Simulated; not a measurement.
# Magnetic state of CrSBr from several starts, part 2 of 2

Does CrSBr prefer parallel or opposed moments?

Plane-wave spin-polarised DFT; first run at PBE with U = 3.5 eV on Cr d; each input names its own settings.

So far, largest site moment (μB): step 2 (start 1: ferro ++) 2.94; step 3 (run 2 (antiferro +−)) 2.89; step 4 (run 3 (antiferro q=(1/2,1/2,0) +−+−)) 2.89.

**5. Run 4 (antiferro q=(0,1/2,0) +−+−)**

Level of this step: PBE with U = 3.5 eV on Cr d; plane-wave spin-polarised DFT, collinear, default PAW files, self-consistent single point.

The density is converged from the given moments; the state reached depends on that start.

To compare like with like, the orbital state of the lowest run so far is carried over.

This order needs a doubled cell of 12 atoms.

This run holds the same structure in another cell (a 7.081 → 3.540 Å, b 5.929 → 9.511 Å, γ 53.3 → 90.0°).

input.yaml

```yaml
crystal:
  lattice:
    - [3.54045614, 0.0, 0.0]
    - [0.0, 9.5109437, 0.0]
    - [0.0, 0.0, 8.39404235]
  atoms:
    - { symbol: Cr, position: [0.5, 0.0, 0.8787434], spin: 3.0 }
    - { symbol: Cr, position: [0.5, 0.5, 0.8787434], spin: -3.0 }
    - { symbol: Cr, position: [0.0, 0.25, 0.1212566], spin: 3.0 }
    - { symbol: Cr, position: [0.0, 0.75, 0.1212566], spin: -3.0 }
    - { symbol: S, position: [0.5, 0.25, 0.92950143] }
    - { symbol: S, position: [0.5, 0.75, 0.92950143] }
    - { symbol: S, position: [0.0, 0.0, 0.07049857] }
    - { symbol: S, position: [0.0, 0.5, 0.07049857] }
    - { symbol: Br, position: [0.0, 0.0, 0.66595786] }
    - { symbol: Br, position: [0.0, 0.5, 0.66595786] }
    - { symbol: Br, position: [0.5, 0.25, 0.33404214] }
    - { symbol: Br, position: [0.5, 0.75, 0.33404214] }
magnetization:
  spin_polarized: true
kpoints:
  mp_grid: { grid: [8, 3, 4] }
hamiltonian:
  xc: pbe
  hubbard:
    occupation_matrices:
      a0_more:
        matrix:
          - [0.8624, 0.0, 0.0, -0.2133, 0.0]
          - [0.0, 0.5312, 0.0, 0.0, 0.0]
          - [0.0, 0.0, 0.9813, 0.0, 0.0]
          - [-0.2133, 0.0, 0.0, 0.6224, 0.0]
          - [0.0, 0.0, 0.0, 0.0, 0.9875]
      a0_less:
        matrix:
          - [0.102, 0.0, 0.0, 0.0764, 0.0]
          - [0.0, 0.2507, 0.0, 0.0, 0.0]
          - [0.0, 0.0, 0.0604, 0.0, 0.0]
          - [0.0764, 0.0, 0.0, 0.2002, 0.0]
          - [0.0, 0.0, 0.0, 0.0, 0.0609]
      a1_more:
        matrix:
          - [0.8624, 0.0, 0.0, -0.2133, 0.0]
          - [0.0, 0.5312, 0.0, 0.0, 0.0]
          - [0.0, 0.0, 0.9813, 0.0, 0.0]
          - [-0.2133, 0.0, 0.0, 0.6224, 0.0]
          - [0.0, 0.0, 0.0, 0.0, 0.9875]
      a1_less:
        matrix:
          - [0.102, 0.0, 0.0, 0.0764, 0.0]
          - [0.0, 0.2507, 0.0, 0.0, 0.0]
          - [0.0, 0.0, 0.0604, 0.0, 0.0]
          - [0.0764, 0.0, 0.0, 0.2002, 0.0]
          - [0.0, 0.0, 0.0, 0.0, 0.0609]
    sites:
      - { site: 0, l: d, u_eff: 3.5, starting_ns: [{ spin: up, occupation_matrix: a0_more }, { spin: down, occupation_matrix: a0_less }] }
      - { site: 1, l: d, u_eff: 3.5, starting_ns: [{ spin: up, occupation_matrix: a0_less }, { spin: down, occupation_matrix: a0_more }] }
      - { site: 2, l: d, u_eff: 3.5, starting_ns: [{ spin: up, occupation_matrix: a1_more }, { spin: down, occupation_matrix: a1_less }] }
      - { site: 3, l: d, u_eff: 3.5, starting_ns: [{ spin: up, occupation_matrix: a1_less }, { spin: down, occupation_matrix: a1_more }] }
scf:
  occupations: { method: fermi_dirac, width: 0.1 }
  lower_state_search: "off"
checkpoint:
  write: ground.run
  compress: false
  write_wavefunctions: false
  write_every: 100000
```

On the command line:

```sh
> dft run input.yaml --threads 4 --pin off --max-ram 8192MiB --backend cpu --events-out ev --progress --plain --runs-dir out
```

Numbers of over 12 decimals in the logs are rounded to 6 here.

The log of the run:

```text
[...]
Crystal: 12 atoms, lattice volume = 282.653 Å³
Basis set: ecut = 420 eV, 5481 PW (Γ)
Bands: 72, of which v1, the nominal top of the filled ones, is band 54 counted from 1 (53 counted from 0)
Symmetry: 4 space group operations
[...]
k-points: 35 of 96
[...]
Starting moments: Σ|m| = 12 μB on 4 of 12 sites
[...]
Free energy (F): -28252.890727 eV
[...]
Internal energy: -28252.890071 eV  (E = F + TS)
E sigma→0 (E₀):  -28252.890399 eV
Entropy (-TS):   -0.000656 eV (-0.055 meV/atom)
Fermi energy:    5.657735 eV
[...]
--- Specified on-site occupations, and those of the state reported ---
  electrons in the specified blocks: 18.6360 specified, 18.6095 found
[...]
Occupation matrices written to <dir>
[key lines of the parts left out:]
SCF converged after 16 iterations
Magnetization: 0.0000 μB (54.0000 up, 54.0000 down)
```

Run time: 18 s. Hardware: 4 threads of Arm Neoverse V2, shared host; peak memory 1.6 GiB; 68 s of CPU time.

The run ends antiferromagnetic, with moments up to 2.93 μB, 13.2 meV an atom above the first run in free energy.

**6. Run 5 (antiferro q=(1/2,0,0) +−+−)**

The density is converged from the given moments; the state reached depends on that start.

To compare like with like, the orbital state of the lowest run so far is carried over.

The cell is doubled to 12 atoms to hold this order.

This run holds the same structure in another cell (a 3.540 → 7.081 Å, b 9.511 → 4.755 Å).

input.yaml, the sections that differ from step 5:

```yaml
crystal:
  lattice:
    - [7.08091228, 0.0, 0.0]
    - [0.0, 4.75547185, 0.0]
    - [0.0, 0.0, 8.39404235]
  atoms:
    - { symbol: Cr, position: [0.25, 0.0, 0.8787434], spin: 3.0 }
    - { symbol: Cr, position: [0.75, 0.0, 0.8787434], spin: -3.0 }
    - { symbol: Cr, position: [0.0, 0.5, 0.1212566], spin: 3.0 }
    - { symbol: Cr, position: [0.5, 0.5, 0.1212566], spin: -3.0 }
    - { symbol: S, position: [0.25, 0.5, 0.92950143] }
    - { symbol: S, position: [0.75, 0.5, 0.92950143] }
    - { symbol: S, position: [0.0, 0.0, 0.07049857] }
    - { symbol: S, position: [0.5, 0.0, 0.07049857] }
    - { symbol: Br, position: [0.0, 0.0, 0.66595786] }
    - { symbol: Br, position: [0.5, 0.0, 0.66595786] }
    - { symbol: Br, position: [0.25, 0.5, 0.33404214] }
    - { symbol: Br, position: [0.75, 0.5, 0.33404214] }
kpoints:
  mp_grid: { grid: [4, 6, 4] }
# magnetization, hamiltonian, scf, checkpoint: as in step 5
```

The log of the run:

```text
[...]
Crystal: 12 atoms, lattice volume = 282.653 Å³
Basis set: ecut = 420 eV, 5481 PW (Γ)
Bands: 72, of which v1, the nominal top of the filled ones, is band 54 counted from 1 (53 counted from 0)
Symmetry: 4 space group operations
[...]
k-points: 40 of 96
[...]
Starting moments: Σ|m| = 12 μB on 4 of 12 sites
[...]
Free energy (F): -28252.812336 eV
[...]
Internal energy: -28252.805795 eV  (E = F + TS)
E sigma→0 (E₀):  -28252.809066 eV
Entropy (-TS):   -0.006541 eV (-0.545 meV/atom)
Fermi energy:    5.374782 eV
[...]
--- Specified on-site occupations, and those of the state reported ---
  electrons in the specified blocks: 18.6360 specified, 18.6139 found
[...]
Occupation matrices written to <dir>
[key lines of the parts left out:]
SCF converged after 22 iterations
Magnetization: 0.0000 μB (54.0000 up, 54.0000 down)
```

Wall time 27 s (4 threads); peak memory 1.8 GiB.

The run ends antiferromagnetic, with moments up to 2.88 μB, 19.7 meV an atom above the first run in free energy.

**7. Ranking**

Lowest of the starts tried; no proof of the ground state. Ranking, by row:

| typed order | final state | order kept | energy over the lowest (meV an atom) | energy (meV a magnetic atom) | largest moment (μB) | net moment (μB a cell) | atoms |
| --- | --- | --- | --- | --- | --- | --- | --- |
| ferro ++ | ferromagnetic | yes | 0 | 0 | 2.942 | 6.001 | 6 |
| antiferro q=(0,1/2,0) +-+- | antiferromagnetic | yes | 13.19 | 39.56 | 2.931 | 0 | 12 |
| antiferro q=(1/2,0,0) +-+- | antiferromagnetic | yes | 19.72 | 59.16 | 2.877 | 0 | 12 |
| antiferro +- | antiferromagnetic | yes | 20.38 | 61.15 | 2.887 | 0 | 6 |
| antiferro q=(1/2,1/2,0) +-+- | antiferromagnetic | yes | 22.55 | 67.65 | 2.89 | 0 | 12 |

**8. Check by the couplings**

Couplings from a run on the lowest state (constrained moments), the nearest shells, then any above a tenth of the largest J:

| pair | distance (Å) | mean J (meV) | range within the shell (meV) |
| --- | --- | --- | --- |
| Cr–Cr | 3.54 | 7.92 | 0 |
| Cr–Cr | 3.60 | 7.44 | 0 |
| Cr–Cr | 4.76 | 2.79 | 0 |
| Cr–Cr | 5.93 | -0.133 | 0 |
| Cr–Cr | 6.16 | 0.0609 | 0 |
| Cr–Cr | 7.02 | 0.0287 | 0 |
| Cr–Cr | 7.08 | -0.622 | 0 |
| Cr–Cr | 7.63 | 0.420 | 0 |

With E = −Σ J e·e over ordered pairs, summed pair by pair out to 11.94 Å, the orders cost (meV a magnetic atom):

| typed order | self-consistent | from the couplings |
| --- | --- | --- |
| ferro ++ | 0.0 | 0.0 |
| antiferro q=(0,1/2,0) +-+- | 39.6 | 41.9 |
| antiferro q=(1/2,0,0) +-+- | 59.2 | 62.5 |
| antiferro +- | 61.2 | 63.6 |
| antiferro q=(1/2,1/2,0) +-+- | 67.7 | 74.7 |

**9. Results**

```json
{"lowest state found": "ferromagnetic (typed ferro ++)", "largest site moment in that state": "2.94 μB", "net moment a cell in that state": "6 μB", "next state": "antiferromagnetic, 39.6 meV a magnetic atom higher"}
```

What this shows: Of the runs that finished, the ferromagnetic state from the start «ferro ++» lies lowest, with moments up to 2.94 μB, 40 meV a magnetic atom below the next, an antiferromagnetic state. The moments on Cr change by no more than 3 % between the orders, so they keep their size. The couplings rank the orders as the self-consistent runs do; the largest miss is 7.08 meV, on an order at 67.7 meV.

What this leaves open: The k meshes of the cells are not all equivalent, which blurs small differences. Only 5 distinct end states were reached, which is no proof of the ground state: further patterns and wavevectors are not in the ranking. Computed site moments are spin alone, inside a sphere; measured ones hold the orbital part as well. The cell is a computed entry of a database, at its computed volume; whether it is the phase that this substance takes at low temperature was not checked, so the results belong to this structure alone.

Calculation against experiment:

| quantity | measured | PBE with U = 3.5 eV on Cr d |
| --- | --- | --- |
| moment (Cr) (μB) | 3.09 | 2.94 (-4.8 %) |

Measured values from arxiv:2203.11785 (2022).

Verdict: The moment is off by -4.8 %. No cell relaxation is part of this session.

[Logs and program files are shortened in this print: banners, set-up blocks, solver, clock and traceback lines can be left out without a mark of their own.]

[Logs are printed without paths, hosts, clocks, repeated set-up lines and the standing remarks that a program may print on its own settings, such as how far it seeks lower states.]

[Hosts, paths, dates, database ids (printed as entryN), source tags and the programs' standing remarks are cut or masked in the printed files.]

[Where a cell is said to come from a database of computed structures, the database is the Materials Project.]
